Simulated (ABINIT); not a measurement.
# Beyond one shot: In2S3 (R-3c)

How far does self-consistency move the gap of In2S3 (R-3c)?

Method: PBEsol and many-body steps on it, plane waves, in ABINIT 10.8.3.

Report form: the programs' logs are mostly left out.

### Step 1. The starting structure

The structure is trigonal, space group R-3c (No. 167). The conventional cell has a = 6.561 Å, b = 6.561 Å, c = 17.570 Å, α = 90.00°, β = 90.00°, γ = 120.00°. In has 6 S at 2.51 to 2.75 Å nearest. Nearest to S lie 4 In at 2.51 to 2.75 Å. Farther neighbours and most contacts between anions are not listed.

Coordinates:

```cif
data_structure
_symmetry_space_group_name_H-M 'R-3c:H'
_symmetry_Int_Tables_number 167
_cell_length_a 6.5610
_cell_length_b 6.5610
_cell_length_c 17.5700
_cell_angle_alpha 90.000
_cell_angle_beta 90.000
_cell_angle_gamma 120.000
_cell_volume 655.00
loop_
_atom_site_label
_atom_site_type_symbol
_atom_site_symmetry_multiplicity
_atom_site_Wyckoff_symbol
_atom_site_fract_x
_atom_site_fract_y
_atom_site_fract_z
_atom_site_occupancy
In1 In 12 c 0.66667 0.33333 0.18833 1
S1 S 18 e 0.64333 0.66667 0.41667 1
```

The cell and positions come from the Crystallography Open Database and are kept as given unless a step says otherwise.

### Step 2. Empty states on the mesh, 2×2×2 mesh, 288 bands

This step: ABINIT 10.8.3; DFT, PBEsol, plane waves, norm-conserving pseudopotentials.

The sums over transitions need many empty states on a uniform mesh; this step solves for them.

run.abi reads:

```
acell 3*1.0 Angstrom
rprim 
  3.280500000020 1.893997558088 5.856666666700
  -3.280500000020 1.893997558088 5.856666666700
  0.000000000000 -3.787995116177 5.856666666700
ntypat 2
znucl 49 16
natom 10
typat 1 1 1 1 2 2 2 2 2 2
xred 
  0.355000000000 0.355000000000 0.355000000000
  0.145000000000 0.145000000000 0.145000000000
  0.645000000000 0.645000000000 0.645000000000
  0.855000000000 0.855000000000 0.855000000000
  0.560000000000 0.940000000000 0.250000000000
  0.250000000000 0.560000000000 0.940000000000
  0.940000000000 0.250000000000 0.560000000000
  0.440000000000 0.060000000000 0.750000000000
  0.750000000000 0.440000000000 0.060000000000
  0.060000000000 0.750000000000 0.440000000000
pp_dirpath "pseudos"
pseudos "In.upf, S.upf"
ecut 33
ngkpt 2 2 2
nshiftk 1
shiftk 0 0 0
kptopt 1
chksymbreak 0
iscf -2
irdden 1
istwfk *1
nband 288
nbdbuf 26
tolwfr 1e-09
nstep 60
prtvol 0
indata_prefix "in"
outdata_prefix "out"
tmpdata_prefix "tmp"
```

Launch:

```sh
> OMP_NUM_THREADS=1 mpirun -n 8 abinit run.abi > log
```

Elapsed: 2.8 min, on 8 MPI ranks of AMD EPYC 9R45, shared host; peak memory 1.1 GiB; 22 min of CPU time.

Numbers from this step:

```yaml
gap: 0.6218 eV
k_of_the_valence_top: 0.5, 0, 0
k_of_the_conduction_bottom: 0, 0, 0
least_direct_gap: 0.6974 eV
k_points_computed: 4
lowest_point_of_the_top_converged_band_above_the_valence_top: 47.75 eV
```

On this mesh the gap is 0.622 eV.

The density comes from a self-consistent run that is not shown.

### Step 3. Screening, 2×2×2 mesh, 262 bands, screening to 106.1 eV

The RPA dielectric matrix is built and inverted for each q.

This step: RPA screening on PBEsol, plane waves, norm-conserving pseudopotentials.

Edit run.abi of step 2 so:

```diff
@@ -28,10 +28,11 @@
 chksymbreak 0
-iscf -2
-irdden 1
 istwfk *1
-nband 288
-nbdbuf 26
-tolwfr 1e-09
-nstep 60
-prtvol 0
+occopt 1
+irdwfk 1
+optdriver 3
+nband 262
+ecuteps 3.9
+inclvkb 2
+awtr 1
+symchi 1
 indata_prefix "in"
```

Elapsed: 99 s, on 8 MPI ranks; peak memory 7 GiB; 13 min of CPU time.

Numbers from this step:

| Item | Value |
| --- | --- |
| ε∞ with local fields, on this mesh, along the program's q direction | 41.43 |
| the same without local fields | 43.59 |
| plasma frequency | 27.53 eV |
| plane waves in the screening matrix | 549 |

Local fields lower ε∞ by 5 %. On a Γ-centred mesh this coarse the value itself is usually too large, while a short band sum pulls it down.

### Step 4. G0W0

The self-energy is evaluated for the states that the input lists, and the levels follow from it, in one-shot runs by the linearised quasiparticle equation.

This step: G0W0 on PBEsol, plane waves, norm-conserving pseudopotentials.

Edit run.abi of step 3 so:

```diff
@@ -31,8 +31,17 @@
 irdwfk 1
-optdriver 3
+optdriver 4
 nband 262
+gwcalctyp 0
+ecutsigx 33
+symsigma 1
+nkptgw 2
+kptgw 
+  0.5000000000 0.0000000000 0.0000000000
+  0.0000000000 0.0000000000 0.0000000000
+bdgw 
+  59 62
+  59 62
 ecuteps 3.9
-inclvkb 2
-awtr 1
-symchi 1
+irdscr 1
+ppmodel 1
 indata_prefix "in"
```

The job ended after 16 s (8 MPI ranks; peak memory 3.8 GiB; 2.1 min of CPU time).

Numbers from this step:

```
G0W0 gap on the points computed              : 1.593 eV
starting gap on the mesh                     : 0.6218 eV
k of the valence top                         : 0.5, 0, 0
k of the conduction bottom                   : 0, 0, 0
Z at the valence top                         : 0.774
Z at the conduction bottom                   : 0.803
least direct G0W0 gap on the computed points : 1.676 eV
```

The gap on the mesh goes from 0.62 eV to 1.59 eV, a correction of +0.97 eV.

### Step 5. evGW0, cycle 1

This step: evGW0 on PBEsol, plane waves, norm-conserving pseudopotentials.

Edit run.abi of step 4 so:

```diff
@@ -33,12 +33,16 @@
 nband 262
-gwcalctyp 0
+gwcalctyp 10
 ecutsigx 33
 symsigma 1
-nkptgw 2
+nkptgw 4
 kptgw 
+  0.0000000000 0.0000000000 0.0000000000
   0.5000000000 0.0000000000 0.0000000000
-  0.0000000000 0.0000000000 0.0000000000
+  0.5000000000 0.5000000000 0.0000000000
+  0.5000000000 0.5000000000 0.5000000000
 bdgw 
-  59 62
-  59 62
+  43 70
+  43 70
+  43 70
+  43 70
 ecuteps 3.9
```

Wall time 3.1 min (8 MPI ranks); peak memory 9.6 GiB.

Numbers from this step:

* quasiparticle gap on the mesh: 1.835 eV
* gap of the density functional on the mesh: 0.6218 eV
* k of the valence top: 0.5, 0, 0
* k of the conduction bottom: 0, 0, 0
* Z at the valence top: 0.774
* Z at the conduction bottom: 0.803
* least direct quasiparticle gap on the computed points: 1.921 eV

Against G0W0 in ABINIT (2×2×2 mesh, 262 bands, screening to 106.1 eV, Godby-Needs plasmon pole), the gap moves by +0.242 eV. This first cycle still uses the starting levels; it takes the full correction, at all points of the mesh, and its linearised value is 1.593 eV.

### Step 6. evGW0, cycle 2

The corrected levels of the last cycle go back in.

Edit run.abi of step 5 so:

```diff
@@ -50,2 +50,3 @@
 ppmodel 1
+irdqps 1
 indata_prefix "in"
```

It took 3.2 min on 8 MPI ranks; peak memory 9.6 GiB; 25 min of CPU time.

This step gave:

- quasiparticle gap on the mesh: 1.679 eV
- gap of the density functional on the mesh: 0.6218 eV
- k of the valence top: 0.5, 0, 0
- k of the conduction bottom: 0, 0, 0
- least direct quasiparticle gap on the computed points: 1.763 eV

Against the cycle before, the gap moves by −0.156 eV.

### Step 7. evGW0, cycle 3

run.abi is that of step 6.

The job ended after 3.3 min (8 MPI ranks; peak memory 9.6 GiB).

This step gave:

- quasiparticle gap on the mesh: 1.699 eV
- gap of the density functional on the mesh: 0.6218 eV
- k of the valence top: 0.5, 0, 0
- k of the conduction bottom: 0, 0, 0
- least direct quasiparticle gap on the computed points: 1.783 eV

Against the cycle before, the gap moves by +0.020 eV.

### Step 8. evGW0, cycle 4

run.abi is that of step 7.

It took 3.3 min on 8 MPI ranks; peak memory 9.6 GiB; 27 min of CPU time.

This step gave:

```
quasiparticle gap on the mesh                         : 1.696 eV
gap of the density functional on the mesh             : 0.6218 eV
k of the valence top                                  : 0.5, 0, 0
k of the conduction bottom                            : 0, 0, 0
least direct quasiparticle gap on the computed points : 1.780 eV
```

Against the cycle before, the gap moves by −0.003 eV.

### Step 9. Screening, 2×2×2 mesh, 262 bands, screening to 106.1 eV

This step: RPA screening on PBEsol, plane waves, norm-conserving pseudopotentials.

Edit run.abi of step 8 so:

```diff
@@ -31,22 +31,13 @@
 irdwfk 1
-optdriver 4
+optdriver 3
 nband 262
+ecuteps 3.9
+inclvkb 2
+awtr 1
+symchi 1
 gwcalctyp 10
-ecutsigx 33
-symsigma 1
-nkptgw 4
-kptgw 
-  0.0000000000 0.0000000000 0.0000000000
-  0.5000000000 0.0000000000 0.0000000000
-  0.5000000000 0.5000000000 0.0000000000
-  0.5000000000 0.5000000000 0.5000000000
-bdgw 
-  43 70
-  43 70
-  43 70
-  43 70
-ecuteps 3.9
-irdscr 1
-ppmodel 1
-irdqps 1
+mbpt_sciss 0.938 eV
+nqptdm 1
+qptdm 
+  0 0 0
 indata_prefix "in"
```

Wall time 81 s (8 MPI ranks); peak memory 7.1 GiB; 11 min of CPU time.

This step gave:

```
ε∞ with local fields, on this mesh, along the program's q direction : 22.59
the same without local fields                                       : 23.47
plasma frequency                                                    : 27.53 eV
plane waves in the screening matrix                                 : 549
```

This screening uses the functional's bands under a rigid shift, the mean opening of the cycle before.

### Step 10. Screening, 2×2×2 mesh, 262 bands, screening to 106.1 eV

This step: RPA screening on PBEsol from quasiparticle energies, plane waves, norm-conserving pseudopotentials.

Edit run.abi of step 9 so:

```diff
@@ -37,7 +37,9 @@
 symchi 1
+irdqps 1
 gwcalctyp 10
-mbpt_sciss 0.938 eV
-nqptdm 1
+nqptdm 3
 qptdm 
-  0 0 0
+  0.5000000000 0.0000000000 0.0000000000
+  0.5000000000 0.5000000000 0.0000000000
+  0.5000000000 0.5000000000 0.5000000000
 indata_prefix "in"
```

mrgscr.stdin reads:

```
2
merged
q0_SCR
out_SCR
1
```

Launch:

```sh
> OMP_NUM_THREADS=1 mpirun -n 8 abinit run.abi > log; mrgscr < mrgscr.stdin
```

Wall time 34 s (8 MPI ranks); peak memory 6 GiB.

This step gave:

- plasma frequency: 27.53 eV
- plane waves in the screening matrix: 549

This screening reads the quasiparticle levels of the cycle before.

### Step 11. evGW, cycle 1

This step: evGW on PBEsol, plane waves, norm-conserving pseudopotentials.

Edit run.abi of step 10 so:

```diff
@@ -31,12 +31,10 @@
 irdwfk 1
-optdriver 3
+optdriver 4
 nband 262
-ecuteps 3.9
-inclvkb 2
-awtr 1
-symchi 1
-irdqps 1
 gwcalctyp 10
-nqptdm 3
-qptdm 
+ecutsigx 33
+symsigma 1
+nkptgw 4
+kptgw 
+  0.0000000000 0.0000000000 0.0000000000
   0.5000000000 0.0000000000 0.0000000000
@@ -44,2 +42,11 @@
   0.5000000000 0.5000000000 0.5000000000
+bdgw 
+  43 70
+  43 70
+  43 70
+  43 70
+ecuteps 3.9
+irdscr 1
+ppmodel 1
+irdqps 1
 indata_prefix "in"
```

Launch:

```sh
> OMP_NUM_THREADS=1 mpirun -n 8 abinit run.abi > log
```

Wall time 3.4 min (8 MPI ranks); peak memory 9.6 GiB.

Numbers from this step:

```yaml
quasiparticle_gap_on_the_mesh: 1.816 eV
gap_of_the_density_functional_on_the_mesh: 0.6218 eV
k_of_the_valence_top: 0.5, 0, 0
k_of_the_conduction_bottom: 0, 0, 0
least_direct_quasiparticle_gap_on_the_computed_points: 1.901 eV
```

Against G0W0 in ABINIT (2×2×2 mesh, 262 bands, screening to 106.1 eV, Godby-Needs plasmon pole), the gap moves by +0.223 eV.

### Step 12. Screening, 2×2×2 mesh, 262 bands, screening to 106.1 eV

This step: RPA screening on PBEsol, plane waves, norm-conserving pseudopotentials.

Edit run.abi of step 11 so:

```diff
@@ -31,22 +31,13 @@
 irdwfk 1
-optdriver 4
+optdriver 3
 nband 262
+ecuteps 3.9
+inclvkb 2
+awtr 1
+symchi 1
 gwcalctyp 10
-ecutsigx 33
-symsigma 1
-nkptgw 4
-kptgw 
-  0.0000000000 0.0000000000 0.0000000000
-  0.5000000000 0.0000000000 0.0000000000
-  0.5000000000 0.5000000000 0.0000000000
-  0.5000000000 0.5000000000 0.5000000000
-bdgw 
-  43 70
-  43 70
-  43 70
-  43 70
-ecuteps 3.9
-irdscr 1
-ppmodel 1
-irdqps 1
+mbpt_sciss 1.066 eV
+nqptdm 1
+qptdm 
+  0 0 0
 indata_prefix "in"
```

Run time: 77 s. Hardware: 8 MPI ranks; peak memory 7.1 GiB.

This step gave:

- ε∞ with local fields, on this mesh, along the program's q direction: 21.42
- the same without local fields: 22.24
- plasma frequency: 27.53 eV
- plane waves in the screening matrix: 549

This screening uses the functional's bands under a rigid shift, the mean opening of the cycle before.

### Step 13. Screening, 2×2×2 mesh, 262 bands, screening to 106.1 eV

This step: RPA screening on PBEsol from quasiparticle energies, plane waves, norm-conserving pseudopotentials.

Edit run.abi of step 12 so:

```diff
@@ -37,7 +37,9 @@
 symchi 1
+irdqps 1
 gwcalctyp 10
-mbpt_sciss 1.066 eV
-nqptdm 1
+nqptdm 3
 qptdm 
-  0 0 0
+  0.5000000000 0.0000000000 0.0000000000
+  0.5000000000 0.5000000000 0.0000000000
+  0.5000000000 0.5000000000 0.5000000000
 indata_prefix "in"
```

mrgscr.stdin is that of step 10.

Launch:

```sh
> OMP_NUM_THREADS=1 mpirun -n 8 abinit run.abi > log; mrgscr < mrgscr.stdin
```

It took 33 s on 8 MPI ranks; peak memory 6 GiB.

Numbers from this step:

| Property | Result |
| --- | --- |
| plasma frequency | 27.53 eV |
| plane waves in the screening matrix | 549 |

This screening reads the quasiparticle levels of the cycle before.

### Step 14. evGW, cycle 2

This step: evGW on PBEsol, plane waves, norm-conserving pseudopotentials.

Edit run.abi of step 13 so:

```diff
@@ -31,12 +31,10 @@
 irdwfk 1
-optdriver 3
+optdriver 4
 nband 262
-ecuteps 3.9
-inclvkb 2
-awtr 1
-symchi 1
-irdqps 1
 gwcalctyp 10
-nqptdm 3
-qptdm 
+ecutsigx 33
+symsigma 1
+nkptgw 4
+kptgw 
+  0.0000000000 0.0000000000 0.0000000000
   0.5000000000 0.0000000000 0.0000000000
@@ -44,2 +42,11 @@
   0.5000000000 0.5000000000 0.5000000000
+bdgw 
+  43 70
+  43 70
+  43 70
+  43 70
+ecuteps 3.9
+irdscr 1
+ppmodel 1
+irdqps 1
 indata_prefix "in"
```

Launch:

```sh
> OMP_NUM_THREADS=1 mpirun -n 8 abinit run.abi > log
```

Wall time 3.2 min (8 MPI ranks); peak memory 9.6 GiB.

Numbers from this step:

| Property | Result |
| --- | --- |
| quasiparticle gap on the mesh | 1.821 eV |
| gap of the density functional on the mesh | 0.6218 eV |
| k of the valence top | 0.5, 0, 0 |
| k of the conduction bottom | 0, 0, 0 |
| least direct quasiparticle gap on the computed points | 1.906 eV |

Against the cycle before, the gap moves by +0.005 eV.

### Step 15. The runs together

Times are wall times on 8 MPI ranks of AMD EPYC 9R45, shared host, good to a factor of about two. A run's time includes the screening step that it read.

```
           run   mesh  bands  screening cutoff (eV)  DFT gap (eV)  gap on the mesh (eV)  direct (eV)  ε∞ used     time
          G0W0  2×2×2    262                  106.1         0.622                 1.593        1.676    41.43  1.9 min
evGW0, cycle 1  2×2×2    262                  106.1         0.622                 1.835        1.921    41.43  4.8 min
evGW0, cycle 2  2×2×2    262                  106.1         0.622                 1.679        1.763    41.43  4.8 min
evGW0, cycle 3  2×2×2    262                  106.1         0.622                 1.699        1.783    41.43  4.9 min
evGW0, cycle 4  2×2×2    262                  106.1         0.622                 1.696        1.780    41.43    5 min
 evGW, cycle 1  2×2×2    262                  106.1         0.622                 1.816        1.901    22.59  5.3 min
 evGW, cycle 2  2×2×2    262                  106.1         0.622                 1.821        1.906    21.42    5 min
```

### Step 16. Outcome

```
G0W0           : 1.593 eV
evGW0, cycle 1 : 1.835 eV
evGW0, cycle 2 : 1.679 eV
evGW0, cycle 3 : 1.699 eV
evGW0, cycle 4 : 1.696 eV
evGW, cycle 1  : 1.816 eV
evGW, cycle 2  : 1.821 eV
known limits   : not at the basis limit; mesh may overstate the screening; no spin-orbit coupling; coarse k mesh
```

Only the bands that the input lists are updated; the others, empty or deep, keep the functional's energies or take a rigid shift. The evGW loop starts from the last levels of evGW0, so its cycles and time come on top of those. evGW0 ends at 1.70 eV, +0.10 eV from G0W0, after 4 cycles that took 13 min beside the first screening; the last moved the gap by 0.003 eV. evGW ends at 1.82 eV, +0.23 eV from G0W0, after 2 cycles that took 10 min beside the first screening; the last moved the gap by 0.005 eV. The first cycle of evGW0 takes the full correction, without the factor Z, so it overshoots the one-shot value. Bands and cutoff are finite, so the gap is not at the basis limit. The miss can reach some tenths of an eV and take either sign; the mesh is an error of its own. A denser mesh or path gives a starting gap of 0.46 eV: the GW mesh misses a band edge, so its gaps are not the fundamental one. The 2×2×2 mesh is coarse for this cell, which bears on the long-range parts of exchange and screening. For the PBEsol start: The RPA ε∞ on this mesh reaches over 25; with a narrow direct gap a coarse mesh can overstate it, and the correction is then too small. In the updated screening the q = 0 part is built from Kohn-Sham bands under a rigid shift, the other q from the quasiparticle levels. The many-body steps are scalar-relativistic: spin-orbit coupling is not in them.

[Paths, hosts, dates, memory and timing lines, banners, echoed tables and standing remarks are left out of the program output.]

[Logs are printed without paths, hosts, clocks, repeated set-up lines and the standing remarks that a program may print on its own settings, such as how far it seeks lower states.]

[Runs of the session that timed out or met a known fault of the program may be left out.]

[Hosts, paths, dates, database ids (printed as entryN), source tags and the programs' standing remarks are cut or masked in the printed files.]

[G0W0 gaps are taken among the corrected bands and points alone; a level outside them can change the order at an edge.]

[Where the unnamed code stands beside ABINIT at settings called matched, ABINIT's density can come from a denser mesh and the files from another edition; pairs whose starting gaps differed by over 0.03 eV were left out, so agreement reads better than it is.]
